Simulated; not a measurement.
# H6PbCNCl3 (Pm): band gap by G0W0 on r2SCAN

How far does one-shot GW move the r2SCAN gap of H6PbCNCl3 (Pm)?

Program: an electronic-structure code. Level of theory: r2SCAN, then G0W0 on it, plane waves, PAW. Results are calculated unless marked as measured.

Most raw output is cut from this account.

In doubt: masses and optical values from hybrid runs of this build are listed as unsure (in some of the runs), which bears on the screening that GW takes from such a start.

### 1. Set-up

The structure is monoclinic, space group Pm (No. 6). Conventional cell: a = 5.753 Å, b = 5.765 Å, c = 5.855 Å, α = 90.00°, β = 90.03°, γ = 90.00°. Nearest to H lie 1 C at 1.09 Å. Nearest to H lie 1 N at 1.04 Å. H has 1 N at 1.04 Å nearest. Pb has 6 Cl at 2.88 to 2.99 Å nearest. Nearest to C lie 3 H at 1.09 Å and 1 N at 1.49 Å. Farther neighbours and most contacts between anions are not listed.

The cell and positions are those that the Materials Project relaxed with its own functionals (PBE, PBE+U or r2SCAN), kept fixed. Spin-orbit coupling is left out unless a step names it. The default PAW set here is soft_2. Its files were made with PBE.

### 2. Bands along the symmetry lines

Levels along a band path and on the mesh show where this functional puts the band edges.

This step: DFT, r2SCAN, plane waves, PAW.

input.yaml

```yaml
crystal:
  lattice:
    - [5.752832, 0.0, 0.0]
    - [0.0, 5.764671, 0.0]
    - [-0.002604, 0.0, 5.855201]
  atoms:
    - { symbol: H, position: [0.879476, 0.5, 0.790423] }
    - { symbol: H, position: [0.813252, 0.344072, 0.047387] }
    - { symbol: H, position: [0.813252, 0.655928, 0.047387] }
    - { symbol: H, position: [0.229661, 0.354316, 0.978538] }
    - { symbol: H, position: [0.229661, 0.645684, 0.978538] }
    - { symbol: H, position: [0.170957, 0.5, 0.216412] }
    - { symbol: Pb, position: [0.473988, 0.0, 0.483874] }
    - { symbol: C, position: [0.894268, 0.5, 0.976848] }
    - { symbol: "N", position: [0.144932, 0.5, 0.040731] }
    - { symbol: Cl, position: [0.427891, 0.0, 0.975558] }
    - { symbol: Cl, position: [0.429192, 0.5, 0.520036] }
    - { symbol: Cl, position: [0.971826, 0.0, 0.43966] }
kpoints:
  mp_grid: { grid: [4, 4, 4] }
  band_path:
    path:
      - [0.0, 0.0, 0.0]
      - [0.0, 0.5, 0.0]
      - [0.0, 0.5, 0.5]
      - [0.0, 0.0, 0.5]
      - [0.0, 0.0, 0.0]
      - [-0.5, 0.0, 0.5]
      - [-0.5, 0.5, 0.5]
      - [0.0, 0.5, 0.0]
      - [-0.5, 0.5, 0.0]
      - [-0.5, 0.0, 0.0]
      - [0.0, 0.0, 0.0]
    npoints: 10
hamiltonian:
  xc: r2scan
scf:
  occupations: { method: fermi_dirac, width: 0.02 }
  n_extra_bands: 8
output:
  eigenvalues: true
  write_density: true
  write_potential: true
  elf: true
  volumetric_format: npy
```

On the command line:

```console
$ dft run input.yaml --threads 3 --pin off --max-ram 92160MiB --backend cuda --events-out ev --progress --plain --runs-dir out --devices 1 --max-vram 13GiB
```

Elapsed: 6.6 s, on 1 × NVIDIA H100 80GB HBM3 (shared by 6 runs) with 3 threads of AMD EPYC 7R13 (Zen 3), shared host; peak memory 1.3 GiB; 9.2 s of CPU time.

Numbers from this step:

```
filled bands         : 25
gap                  : 2.943 eV
valence top at       : E
conduction bottom at : k = (-0.500, 0.450, 0.500)
least direct gap     : 2.949 eV
```

Over mesh and path the gap is 2.943 eV, from k = (-0.500, 0.500, 0.500) to k = (-0.500, 0.450, 0.500). The least direct gap found is 2.949 eV, at k = (-0.500, 0.500, 0.500). On the 4×4×4 mesh alone the same run gives 2.949 eV, so that mesh misses an edge of r2SCAN: 2.949 − 2.943 = +0.006 eV.

Electronic bands along the path, in eV, zero at the top of the highest nominally filled band:

| point | band 22 | band 23 | band 24 | band 25 | band 26 | band 27 | band 28 | band 29 |
| --- | --- | --- | --- | --- | --- | --- | --- | --- |
| Γ | -1.99 | -1.85 | -1.52 | -1.49 | 4.90 | 5.90 | 6.09 | 6.52 |
| halfway | -1.96 | -1.86 | -1.54 | -1.48 | 4.89 | 5.45 | 5.70 | 6.44 |
| Z | -1.86 | -1.69 | -1.52 | -1.29 | 3.79 | 5.54 | 6.15 | 6.31 |
| halfway | -1.95 | -1.67 | -1.58 | -1.10 | 3.59 | 4.47 | 5.95 | 6.52 |
| D | -1.85 | -1.66 | -1.66 | -0.75 | 3.31 | 3.40 | 5.82 | 6.71 |
| halfway | -1.90 | -1.76 | -1.58 | -1.15 | 3.44 | 4.65 | 5.95 | 6.49 |
| B | -1.80 | -1.78 | -1.54 | -1.34 | 3.65 | 5.79 | 5.98 | 6.29 |
| halfway | -1.97 | -1.82 | -1.53 | -1.48 | 4.77 | 5.36 | 5.91 | 6.42 |
| Γ | -1.99 | -1.85 | -1.52 | -1.49 | 4.90 | 5.90 | 6.09 | 6.52 |
| halfway | -2.00 | -1.66 | -1.58 | -1.36 | 4.41 | 5.18 | 5.72 | 5.85 |
| A | -2.00 | -1.66 | -1.35 | -0.52 | 3.29 | 3.53 | 5.44 | 6.11 |
| halfway | -1.87 | -1.49 | -1.35 | -0.37 | 3.10 | 3.29 | 4.38 | 6.44 |
| E | -1.83 | -1.36 | -1.35 | 0.00 | 2.95 | 2.98 | 3.21 | 6.33 |
| halfway | -1.94 | -1.51 | -1.50 | -0.87 | 3.38 | 4.10 | 4.97 | 6.60 |
| Z | -1.86 | -1.69 | -1.52 | -1.29 | 3.79 | 5.54 | 6.15 | 6.31 |
| halfway | -1.93 | -1.59 | -1.50 | -1.04 | 3.57 | 4.79 | 5.55 | 6.42 |
| C2 | -1.99 | -1.66 | -1.34 | -0.40 | 3.36 | 3.51 | 5.37 | 6.30 |
| halfway | -1.92 | -1.65 | -1.45 | -0.78 | 3.62 | 4.59 | 5.50 | 5.80 |
| Y2 | -1.88 | -1.63 | -1.60 | -0.93 | 3.83 | 5.20 | 5.73 | 5.74 |
| halfway | -1.93 | -1.69 | -1.57 | -1.51 | 4.91 | 5.41 | 5.83 | 5.89 |
| Γ | -1.99 | -1.85 | -1.52 | -1.49 | 4.90 | 5.90 | 6.09 | 6.52 |

Valence density in the ac plane at fractional y = 0.500, with atoms of H and C and N and Cl within 0.2 Å of it. It is the smooth field of the valence electrons, not physical close to the nuclei.

Ten even steps from '0' (0.0 e/Å³) to '9' (3.5 e/Å³), each cell a mean:
```
3454100000001354
1111000000001353
0000000000000352
0000000000000131
0000001100000000
0000023321000000
0000144442000000
0000142142000000
0000134442000000
0000013320000000
0000000000000000
0011000000000000
0143100000000000
1365100000000000
3797200000001222
4898300000001444
```
Columns run along a (5.8 Å), rows up along c (5.9 Å). Atoms in or near the plane, at fractional coordinates: H at (0.88, 0.79), H at (0.17, 0.22), C at (0.89, 0.98), N at (0.14, 0.04), Cl at (0.43, 0.52).

ELF in the ac plane at fractional y = 0.500, with atoms of H and C and N and Cl within 0.2 Å of it. It is the smooth field of the valence electrons, not physical close to the nuclei.

Ten even steps from '_' (0.01 × 1e-1) to '@' (9.97 × 1e-1), each cell a mean:
```
####**##**--__________::==--..--
==--====--..__________..++##%%##
++..__..______....____::##@@@@@@
**________::==++++::__..##@@@@@@
==____::++##%%%%##**::__--%%@@@@
____..++##%%%%%%%%%%++____--**==
____--**%%%%##**%%%%##--________
____--##%%%%==--##%%##==________
____::**%%%%####%%%%##==..______
______::**%%%%%%%%%%**::________
__::--::::++######**--__________
..##@@%%--..--====::____________
::%%@@@@##..____..______..::..__
==##%%%%**::__________::==++==::
##**--++++::__________--**##++++
%%**::++**--__________--**++::==
```
Columns run along a (5.8 Å), rows up along c (5.9 Å). Atoms in or near the plane, at fractional coordinates: H at (0.88, 0.79), H at (0.17, 0.22), C at (0.89, 0.98), N at (0.14, 0.04), Cl at (0.43, 0.52).

### 3. The quasiparticle correction

G0W0 replaces the xc potential by a self-energy built once from the orbitals of the start. Levels are corrected in the window of bands that the input names, at points of the mesh.

This step: G0W0 on r2SCAN, plane waves, PAW.

input.yaml, the sections that differ from step 2:

```yaml
kpoints:
  mp_grid: { grid: [2, 2, 2] }
scf:
  occupations: { method: fixed }
gw:
  n_empty_bands: 892
  ecut_chi: 160.0
  qp_bands: [v4, c4]
  qp_kpoints: band_edges
  screening: { model: contour_deformation }
# crystal, hamiltonian: as in step 2
# output: removed
```

It took 25 s on 1 × NVIDIA H100 80GB HBM3 (shared by 6 runs) with 3 threads; peak memory 2.9 GiB.

Numbers from this step:

| Quantity | Value |
| --- | --- |
| bands summed | 917 |
| RPA ε∞ on this mesh (eigenvalues) | 3.927, 4.148, 4.530 |
| plane waves in the screening matrix | 897 |
| q-points in the mesh | 8 |
| G0W0 gap over the corrected points | 4.316 eV |
| k of the valence top | -0.5, -0.5, -0.5 |
| k of the conduction bottom | -0.5, -0.5, -0.5 |
| starting gap on the mesh | 2.915 eV |
| Z at the valence top | 0.7741 |
| Z at the conduction bottom | 0.8030 |
| least direct G0W0 gap over the corrected points | 4.316 eV |

Over all 8 irreducible mesh points the G0W0 gap is 4.316 eV, direct, at k = (-0.500, -0.500, -0.500). The r2SCAN gap of this run on the mesh is 2.915 eV. The two states that bound the G0W0 gap lie that far apart at the start, so the correction of the gap is 4.316 − 2.915 = +1.401 eV. The start of this run differs from the step before in mesh (4×4×4 and 2×2×2).

Labels follow the order of the start: v1 is the top filled band, c1 the lowest empty one; levels that stay degenerate share a row, the window can cut a multiplet, doubted levels are not marked in this list, bands outside the window were not corrected, and the list may be a part of the corrected levels. Levels before and after the correction, in eV, zero at the valence-band top of each column:

|  | conduction bottom | valence top |
| --- | --- | --- |
| Kohn-Sham | 2.91 | 0.00 |
| G0W0 | 4.32 | 0.00 |

|  | level | occupation | energy (eV) |
| --- | --- | --- | --- |
| Kohn-Sham | (-0.5 -0.5 -0.5) v4 | 2 | -1.796 |
| Kohn-Sham | (-0.5 -0.5 -0.5) v3 | 2 | -1.313 |
| Kohn-Sham | (-0.5 -0.5 -0.5) v2 | 2 | -1.302 |
| Kohn-Sham | (-0.5 -0.5 -0.5) v1 | 2 | 0.000 |
| Kohn-Sham | (-0.5 -0.5 -0.5) c1 | 0 | 2.915 |
| Kohn-Sham | (-0.5 -0.5 -0.5) c2 | 0 | 2.945 |
| Kohn-Sham | (-0.5 -0.5 -0.5) c3 | 0 | 3.179 |
| Kohn-Sham | (-0.5 -0.5 -0.5) c4 | 0 | 6.339 |
| G0W0 | (-0.5 -0.5 -0.5) v4 | 2 | -1.979 |
| G0W0 | (-0.5 -0.5 -0.5) v3 | 2 | -1.490 |
| G0W0 | (-0.5 -0.5 -0.5) v2 | 2 | -1.482 |
| G0W0 | (-0.5 -0.5 -0.5) v1 | 2 | 0.000 |
| G0W0 | (-0.5 -0.5 -0.5) c1 | 0 | 4.316 |
| G0W0 | (-0.5 -0.5 -0.5) c2 | 0 | 4.349 |
| G0W0 | (-0.5 -0.5 -0.5) c3 | 0 | 4.578 |
| G0W0 | (-0.5 -0.5 -0.5) c4 | 0 | 7.876 |

The parts of the quasiparticle energy for the two states that bound the G0W0 gap, in eV on the run's own scale (QP = start + Σx + Σc − Vxc, with Σc at the quasiparticle energy):

| edge | k | band | start | Σx | Σc | Vxc | Z | QP |
| --- | --- | --- | --- | --- | --- | --- | --- | --- |
| valence top | (-0.500, -0.500, -0.500) | 25 | 1.445 | −20.614 | 1.447 | −18.198 | 0.774 | 0.476 |
| conduction bottom | (-0.500, -0.500, -0.500) | 26 | 4.359 | −7.459 | −3.556 | −11.448 | 0.803 | 4.792 |

### 4. Spin-orbit coupling in r2SCAN

This run has two-component orbitals with spin-orbit coupling.

This step: DFT, r2SCAN with spin-orbit coupling, plane waves, PAW.

input.yaml, the sections that differ from step 3:

```yaml
kpoints:
  mp_grid: { grid: [4, 4, 4] }
  band_path:
    path:
      - [0.0, 0.0, 0.0]
      - [0.0, 0.5, 0.0]
      - [0.0, 0.5, 0.5]
      - [0.0, 0.0, 0.5]
      - [-0.5, 0.0, 0.5]
      - [-0.5, 0.5, 0.5]
      - [-0.5, 0.5, 0.0]
      - [-0.5, 0.0, 0.0]
      - [-0.5, 0.45, 0.5]
    npoints: 1
scf:
  occupations: { method: fixed }
  n_extra_bands: 16
magnetization:
  noncollinear: true
  spin_orbit: true
output:
  eigenvalues: true
# crystal, hamiltonian: as in step 3
# gw: removed
```

Run time: 16 s. Hardware: 1 × NVIDIA H100 80GB HBM3 (shared by 6 runs) with 3 threads; peak memory 1.4 GiB.

This step gave:

```
gap                  : 1.709 eV
valence top at       : E
conduction bottom at : k = (-0.500, 0.450, 0.500)
least direct gap     : 1.722 eV
```

Over mesh and listed points the gap is 1.709 eV, from k = (-0.500, 0.500, 0.500) to k = (-0.500, 0.450, 0.500). The least direct gap found is 1.722 eV, at k = (-0.500, 0.450, 0.500). On the 4×4×4 mesh alone the same run gives 1.755 eV, so that mesh misses an edge of r2SCAN+SOC: 1.755 − 1.709 = +0.046 eV. r2SCAN+SOC against r2SCAN: 1.709 − 2.943 = −1.234 eV, with the same mesh, set of files (read in its fully relativistic form for the spin-orbit run) and cutoff, and both edges at the same k points. The spin-orbit run sees mesh and listed points alone, so its gap is an upper bound: the coupling can move an edge off these points, the more so as this crystal has no centre of inversion, and the change over the zone, its sign included where it is small, is not known.

### 5. The runs together

Each gap is the least one over the points named; times are wall times on shared hosts, not benchmarks. A G0W0 time includes the run's own self-consistent start. Runs with listed points see these and the mesh alone, so an edge that moves elsewhere is missed. Rows marked * are further runs, not shown as steps, whose inputs differ from the G0W0 step on the same start in the columns given; solver thresholds can differ too. Symmetry makes (-0.500, 0.500, 0.500) and (-0.500, -0.500, -0.500) one point.

| level | mesh | files, cutoff | bands summed, screening | points | gap (eV) | valence top | conduction bottom | least direct gap (eV) | time |
| --- | --- | --- | --- | --- | --- | --- | --- | --- | --- |
| r2SCAN | 4×4×4 | soft_2 PAW, 500 eV | - | mesh and path | 2.943 | (-0.500, 0.500, 0.500) | (-0.500, 0.450, 0.500) | 2.949 | 6.6 s |
| r2SCAN+SOC | 4×4×4 | soft_2 PAW, 500 eV | - | mesh and listed points | 1.709 | (-0.500, 0.500, 0.500) | (-0.500, 0.450, 0.500) | 1.722 | 16 s |
| G0W0@r2SCAN* | 2×2×2 | soft_2 PAW, 500 eV | 171, 48 eV | all 8 irreducible mesh points | 4.037 | (-0.500, -0.500, -0.500) | (-0.500, -0.500, -0.500) | 4.037 | 18 s |
| G0W0@r2SCAN* | 2×2×2 | soft_2 PAW, 500 eV | 439, 96 eV | all 8 irreducible mesh points | 4.165 | (-0.500, -0.500, -0.500) | (-0.500, -0.500, -0.500) | 4.165 | 25 s |
| G0W0@r2SCAN | 2×2×2 | soft_2 PAW, 500 eV | 917, 160 eV | all 8 irreducible mesh points | 4.316 | (-0.500, -0.500, -0.500) | (-0.500, -0.500, -0.500) | 4.316 | 25 s |
| G0W0@r2SCAN* | 2×2×2 | soft_2 PAW, 500 eV | 439, 96 eV, plasmon pole | all 8 irreducible mesh points | 4.151 | (-0.500, -0.500, -0.500) | (-0.500, -0.500, -0.500) | 4.151 | 14 s |

### 6. Summary of results

```
r2SCAN gap over mesh and path                      : 2.943 eV, from k = (-0.500, 0.500, 0.500) to k = (-0.500, 0.450, 0.500)
G0W0@r2SCAN gap over all 8 irreducible mesh points : 4.316 eV, direct, at k = (-0.500, -0.500, -0.500)
r2SCAN+SOC gap over mesh and listed points         : 1.709 eV
GW settings                                        : 2×2×2 mesh, 892 empty bands, screening to 160 eV
known limits                                       : finite bands, screening cutoff and k mesh; no spin-orbit coupling in G0W0
```

In words: Over all 8 irreducible mesh points the G0W0 gap is 4.316 eV, direct, at k = (-0.500, -0.500, -0.500). The r2SCAN gap of this run on the mesh is 2.915 eV. The two states that bound the G0W0 gap lie that far apart at the start, so the correction of the gap is 4.316 − 2.915 = +1.401 eV. The valence state moves by 0.476 − 1.445 = −0.969 eV and the conduction state by 4.792 − 4.359 = +0.433 eV, on the run's own scale; with 171 bands the edge states move by −0.314 and +0.808 eV, so the split between the edges depends on the bands and cutoff. Over mesh and path, r2SCAN puts the conduction bottom at k = (-0.500, 0.450, 0.500), which is no corrected point. The start's gap on the mesh of the G0W0 run, 2.915 eV, is no wider than the 2.943 eV found there (the runs differ in mesh (4×4×4 and 2×2×2)), so it is not shown that this mesh misses an edge. Levels at other points were not corrected, so a lower G0W0 gap elsewhere in the zone is not ruled out. From 171 bands and 48 eV to 917 bands and 160 eV the gap moves by 4.316 − 4.037 = +0.279 eV (rung by rung 4.037, 4.165, 4.316 eV); bands and screening cutoff rise together, so their parts are not told apart. A line in one over the bands through the two highest rungs gives 4.316 + (4.316 − 4.165) × 439 / (917 − 439) = 4.455 eV, and through the pair below 4.165 + (4.165 − 4.037) × 171 / (439 − 171) = 4.247 eV. The two differ by 0.208 eV, not under the 0.030 eV asked, so the law does not hold well over these rungs and the limit is not known. With the plasmon pole model in place of the contour deformation model and all else as in the G0W0@r2SCAN row with 439 bands, the gap differs by 4.151 − 4.165 = −0.014 eV. G0W0 on other starts in this series, not shown as steps and not all at these settings: 4.373 eV on HSE06 (2×2×2, soft_2 PAW, 439 bands, 96 eV) and 3.719 eV on LDA (2×2×2, soft_2 PAW, 439 bands, 96 eV). r2SCAN+SOC against r2SCAN: 1.709 − 2.943 = −1.234 eV, with the same mesh, set of files (read in its fully relativistic form for the spin-orbit run) and cutoff, and both edges at the same k points. The spin-orbit run sees mesh and listed points alone, so its gap is an upper bound: the coupling can move an edge off these points, the more so as this crystal has no centre of inversion, and the change over the zone, its sign included where it is small, is not known. What spin-orbit coupling does to the G0W0 levels was not computed, so no sum with the G0W0 gap is formed. The G0W0 runs are scalar-relativistic. No pair of G0W0 runs that differ in the mesh alone is shown (2×2×2 is a supercell whose nearest images lie 12 Å apart), so the error from the mesh is not known here. G0W0@r2SCAN runs of this series with other atomic data on the same mesh, not shown as steps, give 4.136 eV (hard PAW, 1000 eV, 443 bands, screening to 96 eV; the table's row with the same empty bands and screening cutoff has 4.165 eV); where bands and cutoffs differ too, the part of the files is not isolated.

[Paths, hosts, dates, memory and timing lines, banners, echoed tables and standing remarks are left out of the program output.]

[Logs are printed without paths, hosts, clocks, repeated set-up lines and the standing remarks that a program may print on its own settings, such as how far it seeks lower states.]

[Runs of the session that timed out or met a known fault of the program may be left out.]

[Cells called generated may have been cut or substituted from an entry of the Crystallography Open Database or the Materials Project.]

[Hosts, paths, dates, database ids (printed as entryN), source tags and the programs' standing remarks are cut or masked in the printed files.]

[Where an RPA ε∞ is given, it is that of the G0W0 mesh and is not shown converged in it. Names of k-points follow the symmetry that the program found, which can be lower than the space group named. Band edges on a path are those of the sampled points; other points can move an edge, and change direct to indirect where valleys lie close.]

[Hybrid gaps are those of their k-mesh and are not shown converged in it.]
